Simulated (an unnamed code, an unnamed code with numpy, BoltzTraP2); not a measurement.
# Cu3N: hole mobility, acoustic against temperature, fitted and tested on a withheld row

The database entry behind the starting cell differs from later determinations by our own check (0.1 to 0.3 % short, probably kX units), so it need not match the best structure at ambient conditions.

System: Cu3N, 3 Cu and 1 N in the cell, space group Pm-3m. Cell as run: a = 3.827, b = 3.827, c = 3.827 Å, angles 90.0, 90.0, 90.0°, 4 atoms. From the study “What limits the mobility in Cu3N”.

Method: DFT PBE, scalar-relativistic, plane waves, PAW (unnamed code). Settings shared by all rows: cutoff 420 eV. The relaxation-time mobilities include in-scattering, computed again from the inputs after a first pass without it. Two models stand side by side: the polaron model dresses the carrier and counts polar modes alone, while the relaxation-time model keeps the bare mass and adds acoustic and impurity scattering, so their mobilities need not agree. Hellwarth's formula also reads low where kT is well under the phonon energy, by about 3kT/2ħω. These are closed-form models on parabolic, isotropic bands, good for trends.

Models at n = N_ionised = 1e16 cm^-3; no intervalley or optical deformation scattering.

Results; the value marked ? is withheld:

```csv
temperature (K),"hole mobility, acoustic (cm²/Vs)"
100,4580
150,2490
200,1620
300,?
400,573
500,410
700,247
```

Fit the rows given and predict the hole mobility, acoustic at temperature = 300 K.

**Law.** Phonon-limited mobilities often follow a power of the temperature over a limited range, a straight line of ln μ against ln T. Only rows from 200 K up are used. In symbols, ln μ = c0 + c1 ln T, with hole mobility, acoustic in cm²/Vs.

**Fit.** Least squares on 4 rows: the means are 6.01388 for ln T and 6.31668 for ln μ; the sums about the means are Sxx = 0.841449 and Sxy = -1.26295. So c1 = Sxy/Sxx = -1.5009 and c0 = 6.31668 − c1 × 6.01388 = 15.343.

```csv
temperature (K),ln T,ln μ,computed,fit,computed − fit
200,5.2983,7.3902,1620,1621.0,-1.0
400,5.9915,6.3509,573,572.7,0.3
500,6.2146,6.0162,410,409.7,0.3
700,6.5511,5.5094,247,247.3,-0.3
```

The exponent is c1 = -1.5, so μ goes as T^-1.5 over this range. This recovers the T^(−3/2) law that the deformation-potential formula has built in.

**Prediction.** At temperature = 300 K, ln T = 5.7038, the fit gives ln μ = 6.7822, so the law predicts 882.0 cm²/Vs. The computed value is 882 cm²/Vs, within one unit of its last digit of the prediction. The row lies between fitted rows, so this is an interpolation.

Measured cost of this study's runs, whether or not they are used above (PBE, Cu3N, 4 atoms), all on 2 threads of Arm Neoverse V2, shared host:

| program | run | k-mesh | cutoff | dense mesh | runs | wall time |
| --- | --- | --- | --- | --- | --- | --- |
| unnamed code | SCF | 6×6×6 | 420 eV | – | 1 | 1.3 s |
| unnamed code | cell relaxation | 10×10×10 | 420 eV | – | 2 | 8.4 to 21 s each |
| unnamed code | SCF, dense-mesh levels and bands, from a saved state | 10×10×10 | 420 eV | 16×16×16 | 1 | 11 s |
| unnamed code | SCF and states at listed k-points, from a saved state | 10×10×10 | 420 eV | – | 1 | 9.7 s |
| BoltzTraP2 | BoltzTraP2 interpolation and integration | – | – | 16×16×16 | 1 | 4.8 s |
| unnamed code | SCF and states at listed k-points | 8×8×8 | 420 eV | – | 6 | 3.1 to 6.6 s each |
| unnamed code | DFPT phonons | 10×10×10 | 420 eV | – | 1 | 4.5 min |

[Launcher and loader lines and one remark on files are left out of these logs.]

[Logs are printed without paths, hosts, clocks, repeated set-up lines and the standing remarks that a program may print on its own settings, such as how far it seeks lower states.]

[Hosts, paths, dates, database ids (printed as entryN), source tags and the programs' standing remarks are cut or masked in the printed files.]
